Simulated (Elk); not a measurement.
# BN: what the settings do to the optical spectrum, part 2 of 2

How far do the settings move the optical read-outs of BN? The cell comes from an older database entry, whose edges can differ from later determinations, mostly by under a per cent.

Elk 11.2.3 (patched build); DFT, PBE, all-electron APW+lo, Dirac cores, scalar-relativistic bands, independent-particle optical response without local fields.

So far. Step 10 (Scissors of 3 eV): ε∞ goes from 4.63 to 3.95, at about the same cost with the bands' step included (this step alone took 3.3 s, against 3.2 s). Step 11 (RPA with local fields): ε∞ goes from 4.63 to 4.44, at 2.0 times the base run's time with the bands' step included (this step alone took 82 s, against 3.2 s).

The database entry behind the starting cell has ideal inner coordinates that were not refined, so it need not match the best structure at ambient conditions.

## (12) RPA with local fields with scissors of 0.5 eV

elk.in

```
tasks
  320

fxctype
  1

gmaxrf
  2.0

optcomp
  1 1
  3 3

xctype
  20

nempty
  9

lorbcnd
  .true.

rgkmax
  7.0

swidth
  0.0055124

wplot
  400 100 0
  0.0 0.51449

scissor
  0.018375

sppath
  './'

avec
  4.792345452051 0.000000000000 0.000000000000
  -2.396172726025 4.150292905192 0.000000000000
  0.000000000000 0.000000000000 7.934959997304

atoms
  2
  'N.in'
  2
  0.333333333300 0.666666666700 0.875000000000   0.000 0.000 0.000
  0.666666666700 0.333333333300 0.375000000000   0.000 0.000 0.000
  'B.in'
  2
  0.333333333300 0.666666666700 0.500000000000   0.000 0.000 0.000
  0.666666666700 0.333333333300 0.000000000000   0.000 0.000 0.000

ngridk
  12 12 7
```

Launch:

```
$ OMP_NUM_THREADS=4 elk
```

Elapsed: 81 s, on 4 threads of Intel Xeon Platinum 8488C (Sapphire Rapids), shared host; peak memory 0.08 GiB.

Numbers from this step:

| Quantity | Value |
| --- | --- |
| electronic dielectric constant ε∞, mean over x, y and z (by symmetry where fewer were run) | 4.319 |

The runs together, line E ∥ x. Im ε, E ∥ x against photon energy; read off at these points:

| photon energy (eV) | base run | RPA with local fields with scissors of 0.5 eV |
| --- | --- | --- |
| 0.00 | 0 | - |
| 0.50 | 0.00336 | 0.00275 |
| 1.00 | 0.00678 | 0.00556 |
| 1.50 | 0.0104 | 0.00848 |
| 2.00 | 0.0142 | 0.0116 |
| 2.50 | 0.0183 | 0.0149 |
| 3.00 | 0.0230 | 0.0186 |
| 3.50 | 0.0282 | 0.0227 |
| 4.00 | 0.0343 | 0.0274 |
| 4.50 | 0.0415 | 0.0329 |
| 5.00 | 0.0503 | 0.0394 |
| 5.50 | 0.0612 | 0.0474 |
| 6.00 | 0.0753 | 0.0573 |
| 6.50 | 0.0941 | 0.0701 |
| 7.00 | 0.120 | 0.0872 |
| 7.50 | 0.160 | 0.111 |
| 8.00 | 0.230 | 0.148 |
| 8.50 | 0.443 | 0.212 |
| 9.00 | 1.00 | 0.415 |
| 9.50 | 2.19 | 0.929 |
| 10.00 | 5.25 | 2.00 |
| 10.50 | 10.6 | 4.72 |
| 10.71 | 14.4 | 5.76 |
| 11.00 | 12.7 | 9.05 |
| 11.24 | 11.6 | 12.6 |
| 11.50 | 11.8 | 11.4 |
| 11.76 | 13.8 | 10.5 |
| 12.00 | 12.6 | 10.7 |
| 12.50 | 9.74 | 11.9 |
| 13.00 | 8.75 | 9.28 |
| 13.50 | 7.69 | 8.34 |

ε∞ goes from 4.63 to 4.32, at 2.0 times the base run's time with the bands' step included (this step alone took 81 s, against 3.2 s). Kernel and scissors change together here, so their effects are mixed.

## (13) RPA with local fields with scissors of 1 eV

Edit elk.in of step 12 so:

```diff
@@ -33,3 +33,3 @@
 scissor
-  0.018375
+  0.036749
```

Launch:

```
$ OMP_NUM_THREADS=4 elk
```

Elapsed: 1.8 min, on 4 threads; peak memory 0.08 GiB; 6.7 min of CPU time.

Numbers from this step:

| Property | Result |
| --- | --- |
| electronic dielectric constant ε∞, mean over x, y and z (by symmetry where fewer were run) | 4.203 |

The runs together, line E ∥ x. Table of Im ε, E ∥ x by photon energy; read off at these points:

| photon energy (eV) | base run | RPA with local fields with scissors of 1 eV |
| --- | --- | --- |
| 0.000 | 0 | - |
| 0.250 | 0.00167 | 0.00121 |
| 0.500 | 0.00336 | 0.00245 |
| 0.750 | 0.00506 | 0.00369 |
| 1.000 | 0.00678 | 0.00494 |
| 1.250 | 0.00855 | 0.00622 |
| 1.500 | 0.0104 | 0.00753 |
| 1.750 | 0.0122 | 0.00887 |
| 2.000 | 0.0142 | 0.0103 |
| 2.250 | 0.0162 | 0.0117 |
| 2.500 | 0.0183 | 0.0132 |
| 2.750 | 0.0206 | 0.0147 |
| 3.000 | 0.0230 | 0.0164 |
| 3.250 | 0.0255 | 0.0181 |
| 3.500 | 0.0282 | 0.0199 |
| 3.750 | 0.0311 | 0.0219 |
| 4.000 | 0.0343 | 0.0239 |
| 4.250 | 0.0377 | 0.0262 |
| 4.500 | 0.0415 | 0.0285 |
| 4.750 | 0.0457 | 0.0311 |
| 5.000 | 0.0503 | 0.0339 |
| 5.250 | 0.0554 | 0.0370 |
| 5.500 | 0.0612 | 0.0404 |
| 5.750 | 0.0678 | 0.0441 |
| 6.000 | 0.0753 | 0.0483 |
| 6.250 | 0.0839 | 0.0529 |
| 6.500 | 0.0941 | 0.0582 |
| 6.750 | 0.106 | 0.0641 |
| 7.000 | 0.120 | 0.0709 |
| 7.250 | 0.138 | 0.0788 |
| 7.500 | 0.160 | 0.0880 |
| 7.750 | 0.189 | 0.0988 |
| 8.000 | 0.230 | 0.112 |
| 8.250 | 0.295 | 0.128 |
| 8.500 | 0.443 | 0.148 |
| 8.750 | 0.657 | 0.175 |
| 9.000 | 1.00 | 0.212 |
| 9.250 | 1.45 | 0.275 |
| 9.500 | 2.19 | 0.416 |
| 9.750 | 3.06 | 0.617 |
| 10.000 | 5.25 | 0.930 |
| 10.250 | 7.10 | 1.34 |
| 10.500 | 10.6 | 2.00 |
| 10.710 | 14.4 | 2.55 |
| 10.750 | 14.3 | 2.78 |
| 11.000 | 12.7 | 4.71 |
| 11.250 | 11.6 | 6.06 |
| 11.500 | 11.8 | 9.06 |
| 11.750 | 13.7 | 12.6 |
| 12.000 | 12.6 | 11.5 |
| 12.250 | 10.4 | 10.4 |
| 12.500 | 9.74 | 10.7 |
| 12.750 | 8.60 | 12.5 |
| 13.000 | 8.75 | 11.9 |
| 13.250 | 7.56 | 9.99 |
| 13.500 | 7.69 | 9.29 |
| 13.750 | 7.64 | 8.23 |

ε∞ goes from 4.63 to 4.20, at 2.3 times the base run's time with the bands' step included (this step alone took 1.8 min, against 3.2 s). Kernel and scissors change together here, so their effects are mixed.

## (14) Runs side by side

Times include the step that made the bands; memory is that of the last step alone.

Times are for 4 threads of Intel Xeon Platinum 8488C (Sapphire Rapids), shared host. The runs compared:

| no. | run | electronic dielectric constant ε∞, mean over x, y and z (by symmetry where fewer were run) | time | memory (GiB) |
| --- | --- | --- | --- | --- |
| 1 | independent particles | 4.633 | 79 s | 0.04 |
| 2 | scissors of 0.25 eV | 4.564 | 78 s | 0.04 |
| 3 | scissors of 0.5 eV | 4.497 | 78 s | 0.04 |
| 4 | scissors of 0.75 eV | 4.433 | 78 s | 0.03 |
| 5 | scissors of 1 eV | 4.372 | 78 s | 0.03 |
| 6 | scissors of 1.5 eV | 4.255 | 79 s | 0.04 |
| 7 | scissors of 2 eV | 4.147 | 79 s | 0.03 |
| 8 | scissors of 3 eV | 3.951 | 79 s | 0.04 |
| 9 | RPA with local fields | 4.445 | 2.6 min | 0.08 |
| 10 | RPA with local fields with scissors of 0.5 eV | 4.319 | 2.6 min | 0.08 |
| 11 | RPA with local fields with scissors of 1 eV | 4.203 | 3.1 min | 0.08 |

## (15) Summary of results

* electronic dielectric constant ε∞, mean over x, y and z (by symmetry where fewer were run) (independent particles): 4.63

In words: ε∞ moves most in “scissors of 3 eV” (-15 %), “scissors of 2 eV” (-11 %) and “RPA with local fields with scissors of 1 eV” (-9 %). On the mesh the gap is 5.23 eV and the least direct gap 8.38 eV, so on this mesh the band edges lie at different points. Across the runs of step 14 the electronic dielectric constant ε∞, mean over x, y and z (by symmetry where fewer were run) runs from 3.95 (scissors of 3 eV) to 4.63 (independent particles), while the wall time spans a factor of 2.3. In the base spectrum excitons and phonon-assisted transitions are missing, and so are local fields; PBE gaps are as a rule too small, which pulls the onset down and ε∞ up. In the base run the sum runs over mesh points 0.24 Å⁻¹ apart with no interpolation, so peaks are partly noise of the mesh and static values carry its error.

[Machine, clock and banner lines and Python warnings are left out of the logs.]

[Logs are printed without paths, hosts, clocks, repeated set-up lines and the standing remarks that a program may print on its own settings, such as how far it seeks lower states.]

[Hosts, paths, dates, database ids (printed as entryN), source tags and the programs' standing remarks are cut or masked in the printed files.]
